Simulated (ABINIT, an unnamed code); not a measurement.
# A GW chain in ABINIT: Cs2LiGaF6 (P-3m1), part 2 of 3

Aim: the G0W0 gap of Cs2LiGaF6 (P-3m1) on LDA, step by step.

ABINIT 10.8.3; LDA and many-body steps on it, plane waves. Known limits of the many-body steps: not at the basis limit; no spin-orbit coupling; coarse k mesh.

So far. Step 2 (Ground state): The gap is direct, at Γ.

## Step 3: Bands along the symmetry lines

Level of this step: DFT, LDA, plane waves, norm-conserving pseudopotentials (ABINIT).

The cheap functional maps the bands first; the places of the edges decide which points the dearer methods must see.

Input file run.abi:

```
acell 3*1.0 Angstrom
rprim 
  6.248999999972 0.000000000007 0.000000000000
  -3.124499999992 5.411792748221 0.000000000000
  0.000000000000 0.000000000000 5.086000000000
ntypat 4
znucl 55 3 31 9
natom 10
typat 1 1 2 3 4 4 4 4 4 4
xred 
  0.333333333333 0.666666666667 0.269900000000
  0.666666666667 0.333333333333 0.730100000000
  0.000000000000 0.000000000000 0.500000000000
  0.000000000000 0.000000000000 0.000000000000
  0.139000000000 0.278000000000 0.761800000000
  0.722000000000 0.861000000000 0.761800000000
  0.139000000000 0.861000000000 0.761800000000
  0.278000000000 0.139000000000 0.238200000000
  0.861000000000 0.722000000000 0.238200000000
  0.861000000000 0.139000000000 0.238200000000
pp_dirpath "pseudos"
pseudos "Cs.upf, Li.upf, Ga.upf, F.upf"
ecut 45
iscf -2
irdden 1
kptopt 0
nkpt 30
kpt 
  0.00000000 0.00000000 0.00000000
  0.16666667 0.00000000 0.00000000
  0.33333333 0.00000000 0.00000000
  0.50000000 0.00000000 0.00000000
  0.44444444 0.11111111 0.00000000
  0.38888889 0.22222222 0.00000000
  0.33333333 0.33333333 0.00000000
  0.22222222 0.22222222 0.00000000
  0.11111111 0.11111111 0.00000000
  0.00000000 0.00000000 0.00000000
  0.00000000 0.00000000 0.16666667
  0.00000000 0.00000000 0.33333333
  0.00000000 0.00000000 0.50000000
  0.16666667 0.00000000 0.50000000
  0.33333333 0.00000000 0.50000000
  0.50000000 0.00000000 0.50000000
  0.44444444 0.11111111 0.50000000
  0.38888889 0.22222222 0.50000000
  0.33333333 0.33333333 0.50000000
  0.22222222 0.22222222 0.50000000
  0.11111111 0.11111111 0.50000000
  0.00000000 0.00000000 0.50000000
  0.50000000 0.00000000 0.50000000
  0.50000000 0.00000000 0.33333333
  0.50000000 0.00000000 0.16666667
  0.50000000 -0.00000000 0.00000000
  0.33333333 0.33333333 0.50000000
  0.33333333 0.33333333 0.33333333
  0.33333333 0.33333333 0.16666667
  0.33333333 0.33333333 0.00000000
istwfk *1
nband 49
nbdbuf 2
tolwfr 1e-08
nstep 40
prtwf 0
prtvol 0
indata_prefix "in"
outdata_prefix "out"
tmpdata_prefix "tmp"
```

Launch:

```sh
$ OMP_NUM_THREADS=1 mpirun -n 4 abinit run.abi > log
```

Numbers of over 12 decimals in the logs are rounded to 6 here.

Output:

```text
.Version 10.8.3 of ABINIT. v10.8.2 released Aug 2026.

 Symmetries : space group P-3 m 1 (#164); Bravais hP (primitive hexag.)
[... echo of the input left out ...]
== DATASET  1 ==================================================================
-   mpi_nproc: 4, omp_nthreads: 1 (-1 if OMP is not activated)

--- !DatasetInfo
iteration_state: {dtset: 1, }
dimensions: {natom: 10, nkpt: 30, mband: 49, nsppol: 1, nspinor: 1, nspden: 1, mpw: 16782, }
cutoff_energies: {ecut:  45.0, pawecutdg:  -1.0, }
electrons: {nelect:   8.40000000E+01, charge:   0.00000000E+00, occopt:   1.00000000E+00, tsmear:   1.00000000E-02, }

 Real(R)+Recip(G) space primitive vectors, cartesian coordinates (Bohr,Bohr^-1):
 R(1)= 11.8088986  0.0000000  0.0000000  G(1)=  0.0846819  0.0488911  0.0000000
 R(2)= -5.9044493 10.2268061  0.0000000  G(2)=  0.0000000  0.0977822  0.0000000
 R(3)=  0.0000000  0.0000000  9.6111471  G(3)=  0.0000000  0.0000000  0.1040459
 Unit cell volume ucvol=  1.1607124E+03 bohr^3
 Angles (23,13,12)=  9.00000000E+01  9.00000000E+01  1.20000000E+02 degrees

 getcut: wavevector=  0.0000  0.0000  0.0000  ngfft=  72  72  60
         ecut(hartree)=     45.000   => boxcut(ratio)=   2.01907

--- Pseudopotential description ------------------------------------------------
- Cs Generated using ONCVPSP code by D. R. Hamann
- 55.00000   9.00000  201201                  znucl, zion, pspdat
12 -1012 3 -1 2328                            pspcod,pspxc,lmax,lloc,mmax
     nproj     2     2     2     2
  pspatm : epsatm=   21.68725381
         --- l  ekb(1:nproj) -->
             0    6.247599    0.778427
             1    6.343167    0.797067
             2    3.778962    0.917083
[...]
pspatm: atomic psp has been read  and splines computed

- Li Generated using ONCVPSP code by D. R. Hamann
-  3.00000   3.00000  180309                  znucl, zion, pspdat
12 -1012 1 -1 1944                            pspcod,pspxc,lmax,lloc,mmax
     nproj     2     2     0     0
  pspatm : epsatm=    1.77648101
         --- l  ekb(1:nproj) -->
[...]
pspatm: atomic psp has been read  and splines computed

- Ga Generated using ONCVPSP code by D. R. Hamann
- 31.00000  21.00000  180309                  znucl, zion, pspdat
12 -1012 2 -1 1858                            pspcod,pspxc,lmax,lloc,mmax
     nproj     2     2     2     0
  pspatm : epsatm=   21.89818218
         --- l  ekb(1:nproj) -->
[...]
pspatm: atomic psp has been read  and splines computed

- F Generated using ONCVPSP code by D. R. Hamann
-  9.00000   7.00000  201202                  znucl, zion, pspdat
12 -1012 2 -1 824                             pspcod,pspxc,lmax,lloc,mmax
     nproj     2     2     1     0
  pspatm : epsatm=    4.94580260
         --- l  ekb(1:nproj) -->
[...]
2   -2.364936
 pspatm: atomic psp has been read  and splines computed

[...]
2.4603E-01  2.9387E-01  2.9387E-01  3.2592E-01  3.4815E-01  3.5911E-01
[...]
--- !ResultsGS
iteration_state: {dtset: 1, }
comment   : Summary of ground state results
lattice_vectors:
- [ 11.8088986,   0.0000000,   0.0000000, ]
- [ -5.9044493,  10.2268061,   0.0000000, ]
- [  0.0000000,   0.0000000,   9.6111471, ]
lattice_lengths: [  11.80890,   11.80890,    9.61115, ]
lattice_angles: [ 90.000,  90.000, 120.000, ] # degrees, (23, 13, 12)
lattice_volume:   1.1607124E+03
convergence: {deltae:  0.000E+00, res2:  0.000E+00, residm:  9.990E-09, diffor:  0.000E+00, }
etotal    :  -4.50031778E+02
entropy   :   0.00000000E+00
fermie    :  -2.25003925E-02
cartesian_stress_tensor: null
pressure_GPa: null
xred      :
- [  3.3333E-01,   6.6667E-01,   2.6990E-01, Cs]
- [  6.6667E-01,   3.3333E-01,   7.3010E-01, Cs]
- [  0.0000E+00,   0.0000E+00,   5.0000E-01, Li]
- [  0.0000E+00,   0.0000E+00,  -5.5511E-17, Ga]
- [  1.3900E-01,   2.7800E-01,   7.6180E-01,  F]
- [  7.2200E-01,   8.6100E-01,   7.6180E-01,  F]
- [  1.3900E-01,   8.6100E-01,   7.6180E-01,  F]
- [  2.7800E-01,   1.3900E-01,   2.3820E-01,  F]
- [  8.6100E-01,   7.2200E-01,   2.3820E-01,  F]
- [  8.6100E-01,   1.3900E-01,   2.3820E-01,  F]
cartesian_forces: null
force_length_stats: {min: null, max: null, mean: null, }

 Integrated electronic density in atomic spheres:
 ------------------------------------------------
 Atom  Sphere_radius  Integrated_density
[...]
================================================================================

 ----iterations are completed or convergence reached----

 Mean square residual over all n,k,spin=   65.404E-10; max=  99.896E-10
 reduced coordinates (array xred) for   10 atoms
[...]
0.861000000000      0.722000000000      0.238200000000
       0.861000000000      0.139000000000      0.238200000000

 cartesian coordinates (angstrom) at end:
    1     -4e-12     3.607862     1.372711
    2      3.124500     1.803931     3.713289
    3      0.000000     0.000000     2.543000
[...]
9      3.124500     3.907314     1.211485
   10      4.946083     0.752239     1.211485
 length scales=  1.889726125908  1.889726125908  1.889726125908 bohr
              =  1.000000000000  1.000000000000  1.000000000000 angstroms
 prteigrs : about to open file out_EIG
 Eigenvalues (hartree) for nkpt=  30  k points:
 kpt#   1, nband= 49, wtk=  1.00000, kpt=  0.0000  0.0000  0.0000 (reduced coord)
[...]
kpt#   2, nband= 49, wtk=  1.00000, kpt=  0.1667  0.0000  0.0000 (reduced coord)
[...]
kpt#   3, nband= 49, wtk=  1.00000, kpt=  0.3333  0.0000  0.0000 (reduced coord)
[...]
kpt#  29, nband= 49, wtk=  1.00000, kpt=  0.3333  0.3333  0.1667 (reduced coord)
[...]
0.34535
 kpt#  30, nband= 49, wtk=  1.00000, kpt=  0.3333  0.3333  0.0000 (reduced coord)
[...]
-0.06682   -0.04181   -0.04141   -0.04141   -0.03994   -0.03715   -0.03715   -0.03211
  -0.03211   -0.02422    0.24603    0.29387    0.29387    0.32592    0.34815    0.35911
   0.35911

== END DATASET(S) ==============================================================
================================================================================

 -outvars: echo values of variables after computation  --------
            nband          49
             nkpt          30
          spgroup         164
 [... the other variables as echoed above ...]

 Calculation completed.
```

Numbers from this step:

```
gap                        : 5.993 eV
k of the valence top       : 0, 0, 0
k of the conduction bottom : 0, 0, 0
least direct gap           : 5.993 eV
```

The gap is 5.993 eV, as in the run before at this level.

The electronic bands at the labelled points (eV, zero at the top of the highest filled band):

```
    point  band 39  band 40  band 41  band 42  band 43  band 44  band 45  band 46
        Γ    -0.20    -0.14    -0.14     0.00     5.99     8.36     9.45     9.45
        M    -0.29    -0.19    -0.17    -0.02     7.21     8.19     8.77     9.49
        K    -0.40    -0.26    -0.26    -0.05     7.31     8.61     8.61     9.48
        Γ    -0.20    -0.14    -0.14     0.00     5.99     8.36     9.45     9.45
        A    -0.29    -0.16    -0.09    -0.09     7.27     8.58     8.58     8.77
        L    -0.29    -0.29    -0.18    -0.13     7.41     9.12     9.36     9.46
        H    -0.35    -0.21    -0.21    -0.18     7.48     9.15     9.15     9.59
        A    -0.29    -0.16    -0.09    -0.09     7.27     8.58     8.58     8.77
jump to L    -0.29    -0.29    -0.18    -0.13     7.41     9.12     9.36     9.46
        M    -0.29    -0.19    -0.17    -0.02     7.21     8.19     8.77     9.49
jump to H    -0.35    -0.21    -0.21    -0.18     7.48     9.15     9.15     9.59
        K    -0.40    -0.26    -0.26    -0.05     7.31     8.61     8.61     9.48
```

## Step 4: Empty states on the mesh, 3×3×2 mesh, 340 bands

The sums over transitions need many empty states on a uniform mesh; this step solves for them.

Input file run.abi:

```
acell 3*1.0 Angstrom
rprim 
  6.248999999972 0.000000000007 0.000000000000
  -3.124499999992 5.411792748221 0.000000000000
  0.000000000000 0.000000000000 5.086000000000
ntypat 4
znucl 55 3 31 9
natom 10
typat 1 1 2 3 4 4 4 4 4 4
xred 
  0.333333333333 0.666666666667 0.269900000000
  0.666666666667 0.333333333333 0.730100000000
  0.000000000000 0.000000000000 0.500000000000
  0.000000000000 0.000000000000 0.000000000000
  0.139000000000 0.278000000000 0.761800000000
  0.722000000000 0.861000000000 0.761800000000
  0.139000000000 0.861000000000 0.761800000000
  0.278000000000 0.139000000000 0.238200000000
  0.861000000000 0.722000000000 0.238200000000
  0.861000000000 0.139000000000 0.238200000000
pp_dirpath "pseudos"
pseudos "Cs.upf, Li.upf, Ga.upf, F.upf"
ecut 45
ngkpt 3 3 2
nshiftk 1
shiftk 0 0 0
kptopt 1
chksymbreak 0
iscf -2
irdden 1
istwfk *1
nband 340
nbdbuf 30
tolwfr 1e-09
nstep 60
prtvol 0
indata_prefix "in"
outdata_prefix "out"
tmpdata_prefix "tmp"
```

Output:

```text
.Version 10.8.3 of ABINIT. v10.8.2 released Aug 2026.

 Symmetries : space group P-3 m 1 (#164); Bravais hP (primitive hexag.)
[... echo of the input left out ...]
== DATASET  1 ==================================================================
-   mpi_nproc: 4, omp_nthreads: 1 (-1 if OMP is not activated)

--- !DatasetInfo
iteration_state: {dtset: 1, }
dimensions: {natom: 10, nkpt: 6, mband: 340, nsppol: 1, nspinor: 1, nspden: 1, mpw: 16782, }
cutoff_energies: {ecut:  45.0, pawecutdg:  -1.0, }
electrons: {nelect:   8.40000000E+01, charge:   0.00000000E+00, occopt:   1.00000000E+00, tsmear:   1.00000000E-02, }

 Real(R)+Recip(G) space primitive vectors, cartesian coordinates (Bohr,Bohr^-1):
 R(1)= 11.8088986  0.0000000  0.0000000  G(1)=  0.0846819  0.0488911  0.0000000
 R(2)= -5.9044493 10.2268061  0.0000000  G(2)=  0.0000000  0.0977822  0.0000000
 R(3)=  0.0000000  0.0000000  9.6111471  G(3)=  0.0000000  0.0000000  0.1040459
 Unit cell volume ucvol=  1.1607124E+03 bohr^3
 Angles (23,13,12)=  9.00000000E+01  9.00000000E+01  1.20000000E+02 degrees

 getcut: wavevector=  0.0000  0.0000  0.0000  ngfft=  72  72  60
         ecut(hartree)=     45.000   => boxcut(ratio)=   2.01907

--- Pseudopotential description ------------------------------------------------
- Cs Generated using ONCVPSP code by D. R. Hamann
- 55.00000   9.00000  201201                  znucl, zion, pspdat
12 -1012 3 -1 2328                            pspcod,pspxc,lmax,lloc,mmax
     nproj     2     2     2     2
  pspatm : epsatm=   21.68725381
         --- l  ekb(1:nproj) -->
             0    6.247599    0.778427
             1    6.343167    0.797067
             2    3.778962    0.917083
[...]
pspatm: atomic psp has been read  and splines computed

- Li Generated using ONCVPSP code by D. R. Hamann
-  3.00000   3.00000  180309                  znucl, zion, pspdat
12 -1012 1 -1 1944                            pspcod,pspxc,lmax,lloc,mmax
     nproj     2     2     0     0
  pspatm : epsatm=    1.77648101
         --- l  ekb(1:nproj) -->
[...]
pspatm: atomic psp has been read  and splines computed

- Ga Generated using ONCVPSP code by D. R. Hamann
- 31.00000  21.00000  180309                  znucl, zion, pspdat
12 -1012 2 -1 1858                            pspcod,pspxc,lmax,lloc,mmax
     nproj     2     2     2     0
  pspatm : epsatm=   21.89818218
         --- l  ekb(1:nproj) -->
[...]
pspatm: atomic psp has been read  and splines computed

- F Generated using ONCVPSP code by D. R. Hamann
-  9.00000   7.00000  201202                  znucl, zion, pspdat
12 -1012 2 -1 824                             pspcod,pspxc,lmax,lloc,mmax
     nproj     2     2     1     0
  pspatm : epsatm=    4.94580260
         --- l  ekb(1:nproj) -->
[...]
2   -2.364936
 pspatm: atomic psp has been read  and splines computed

[...]
6.40E-05  3.91E-04  7.53E-04  9.12E-04
 -5.1412E+00 -3.3463E+00 -3.3463E+00 -3.3457E+00 -1.4844E+00 -7.5060E-01
 -7.3137E-01 -7.2545E-01 -7.2545E-01 -7.2268E-01 -7.2268E-01 -6.5053E-01
 -6.4916E-01 -4.3618E-01 -4.3512E-01 -4.3512E-01 -4.3129E-01 -4.3129E-01
[...]
2.8490E+00  2.8490E+00  2.8490E+00  2.8502E+00  2.8724E+00  2.8724E+00
  2.8817E+00  2.8818E+00  2.8899E+00  2.8940E+00  2.8976E+00  2.8977E+00
  2.9000E+00  2.9162E+00  2.9411E+00  2.9446E+00
 prteigrs : prtvol=0 or 1, do not print more k-points.

--- !ResultsGS
iteration_state: {dtset: 1, }
comment   : Summary of ground state results
lattice_vectors:
- [ 11.8088986,   0.0000000,   0.0000000, ]
- [ -5.9044493,  10.2268061,   0.0000000, ]
- [  0.0000000,   0.0000000,   9.6111471, ]
lattice_lengths: [  11.80890,   11.80890,    9.61115, ]
lattice_angles: [ 90.000,  90.000, 120.000, ] # degrees, (23, 13, 12)
lattice_volume:   1.1607124E+03
convergence: {deltae:  0.000E+00, res2:  0.000E+00, residm:  9.996E-10, diffor:  0.000E+00, }
etotal    :  -4.50031778E+02
entropy   :   0.00000000E+00
fermie    :  -2.25003925E-02
cartesian_stress_tensor: null
pressure_GPa: null
xred      :
- [  3.3333E-01,   6.6667E-01,   2.6990E-01, Cs]
- [  6.6667E-01,   3.3333E-01,   7.3010E-01, Cs]
- [  0.0000E+00,   0.0000E+00,   5.0000E-01, Li]
- [  0.0000E+00,   0.0000E+00,  -5.5511E-17, Ga]
- [  1.3900E-01,   2.7800E-01,   7.6180E-01,  F]
- [  7.2200E-01,   8.6100E-01,   7.6180E-01,  F]
- [  1.3900E-01,   8.6100E-01,   7.6180E-01,  F]
- [  2.7800E-01,   1.3900E-01,   2.3820E-01,  F]
- [  8.6100E-01,   7.2200E-01,   2.3820E-01,  F]
- [  8.6100E-01,   1.3900E-01,   2.3820E-01,  F]
cartesian_forces: null
force_length_stats: {min: null, max: null, mean: null, }

 Integrated electronic density in atomic spheres:
 ------------------------------------------------
 Atom  Sphere_radius  Integrated_density
[...]
================================================================================

 ----iterations are completed or convergence reached----

 Mean square residual over all n,k,spin=   42.579E-11; max=  99.964E-11
 reduced coordinates (array xred) for   10 atoms
[...]
0.861000000000      0.722000000000      0.238200000000
       0.861000000000      0.139000000000      0.238200000000

 cartesian coordinates (angstrom) at end:
    1     -4e-12     3.607862     1.372711
[...]
10      4.946083     0.752239     1.211485
 length scales=  1.889726125908  1.889726125908  1.889726125908 bohr
              =  1.000000000000  1.000000000000  1.000000000000 angstroms
 prteigrs : about to open file out_EIG
 Eigenvalues (hartree) for nkpt=   6  k points:
 kpt#   1, nband=340, wtk=  0.05556, kpt=  0.0000  0.0000  0.0000 (reduced coord)
[...]
2.81895    2.81895    2.83304    2.83306    2.84896    2.84896    2.84905    2.85025
   2.87240    2.87242    2.88174    2.88180    2.88995    2.89399    2.89758    2.89765
   2.90004    2.91622    2.94106    2.94462
 prteigrs : prtvol=0 or 1, do not print more k-points.

== END DATASET(S) ==============================================================
================================================================================

 -outvars: echo values of variables after computation  --------
            nband         340
             nkpt           6
          spgroup         164
 [... the other variables as echoed above ...]

 Calculation completed.
```

This step gave:

* gap: 5.993 eV
* k of the valence top: 0, 0, 0
* k of the conduction bottom: 0, 0, 0
* least direct gap: 5.993 eV
* k points computed: 6
* lowest point of the top converged band, above the valence top: 72.4171 eV

On this mesh the gap is 5.993 eV.

## Step 5: Screening, 3×3×2 mesh, 310 bands, screening to 217.7 eV

The RPA dielectric matrix is built and inverted for each q.

This step: RPA screening on LDA, plane waves, norm-conserving pseudopotentials.

run.abi: that of step 4 with these lines changed.

```diff
@@ -28,10 +28,11 @@
 chksymbreak 0
-iscf -2
-irdden 1
 istwfk *1
-nband 340
-nbdbuf 30
-tolwfr 1e-09
-nstep 60
-prtvol 0
+occopt 1
+irdwfk 1
+optdriver 3
+nband 310
+ecuteps 8
+inclvkb 2
+awtr 1
+symchi 1
 indata_prefix "in"
```

Output:

```text
.Version 10.8.3 of ABINIT. v10.8.2 released Aug 2026.

 Symmetries : space group P-3 m 1 (#164); Bravais hP (primitive hexag.)
[... echo of the input left out ...]
== DATASET  1 ==================================================================
-   mpi_nproc: 4, omp_nthreads: 1 (-1 if OMP is not activated)

--- !DatasetInfo
iteration_state: {dtset: 1, }
dimensions: {natom: 10, nkpt: 6, mband: 310, nsppol: 1, nspinor: 1, nspden: 1, mpw: 16782, }
cutoff_energies: {ecut:  45.0, pawecutdg:  -1.0, }
electrons: {nelect:   8.40000000E+01, charge:   0.00000000E+00, occopt:   1.00000000E+00, tsmear:   1.00000000E-02, }

 SCREENING: Calculation of the susceptibility and dielectric matrices

 Based on a program developped by R.W. Godby, V. Olevano, G. Onida, and L. Reining.
 Incorporated in ABINIT by V. Olevano, G.-M. Rignanese, and M. Torrent.
.Using double precision arithmetic ; gwpc =  8

[... cell and pseudopotentials left out ...]
--------------------------------------------------------------------------------

 ==== K-mesh for the wavefunctions ====
 Number of points in the irreducible wedge :     6
[... list of points left out ...]
 Together with 12 symmetry operations and time-reversal symmetry
 yields    18 points in the full Brillouin Zone.

 ==== Q-mesh for the screening function ====
 Number of points in the irreducible wedge :     6
[... list of points left out ...]
 Together with 12 symmetry operations and time-reversal symmetry
 yields    18 points in the full Brillouin Zone.

 setmesh: FFT mesh size selected  =    45x   45x   45
          total number of points  =        91125

 vcoul_init : cutoff-mode = AUXILIARY_FUNCTION
 q-points for optical limit:   1
     1)      0.000010    0.000020    0.000030

- screening: taking advantage of time-reversal symmetry
- Maximum band index for partially occupied states nbvw = 42
- Remaining bands to be divided among processors   nbcw = 268
- Number of bands treated by each node ~67

 Number of electrons calculated from density =   84.0000; Expected =   84.0000
 average of density, n =  0.072369
 r_s =    1.4886
 omega_plasma =   25.9497 [eV]

 calculating chi0 at frequencies [eV] :
  1    0.000000E+00    0.000000E+00
  2    0.000000E+00    2.594973E+01

--------------------------------------------------------------------------------
  q-point number  1        q = ( 0.000000, 0.000000, 0.000000) [r.l.u.]
--------------------------------------------------------------------------------
[... chi0 elements left out ...]
 For q-point:  0.000010 0.000020 0.000030
  dielectric constant =   2.2050
  dielectric constant without local fields =   2.4985

  Average fulfillment of the sum rule on Im[epsilon] for q-point    1 :     55.61  [%]
[... wings left out ...]
  q-point number  2        q = ( 0.333333, 0.000000, 0.000000) [r.l.u.]
--------------------------------------------------------------------------------
[... chi0 elements left out ...]
  Average fulfillment of the sum rule on Im[epsilon] for q-point    2 :     60.89  [%]

 [... 4 further q-points ...]
```

This step gave:

```
ε∞ with local fields, on this mesh, along the program's q direction : 2.205
the same without local fields                                       : 2.498
plasma frequency                                                    : 25.95 eV
plane waves in the screening matrix                                 : 1267
```

Local fields lower ε∞ by 12 %. On a Γ-centred mesh this coarse the value itself is usually too large, while a short band sum pulls it down.

(Part 2 of 3 ends here.)

[Paths, hosts, dates, memory and timing lines, banners, echoed tables and standing remarks are left out of the program output.]

[Logs are printed without paths, hosts, clocks, repeated set-up lines and the standing remarks that a program may print on its own settings, such as how far it seeks lower states.]

[Runs of the session that timed out or met a known fault of the program may be left out.]

[Hosts, paths, dates, database ids (printed as entryN), source tags and the programs' standing remarks are cut or masked in the printed files.]

[G0W0 gaps are taken among the corrected bands and points alone; a level outside them can change the order at an edge.]

[Where the unnamed code stands beside ABINIT at settings called matched, ABINIT's density can come from a denser mesh and the files from another edition; pairs whose starting gaps differed by over 0.03 eV were left out, so agreement reads better than it is.]
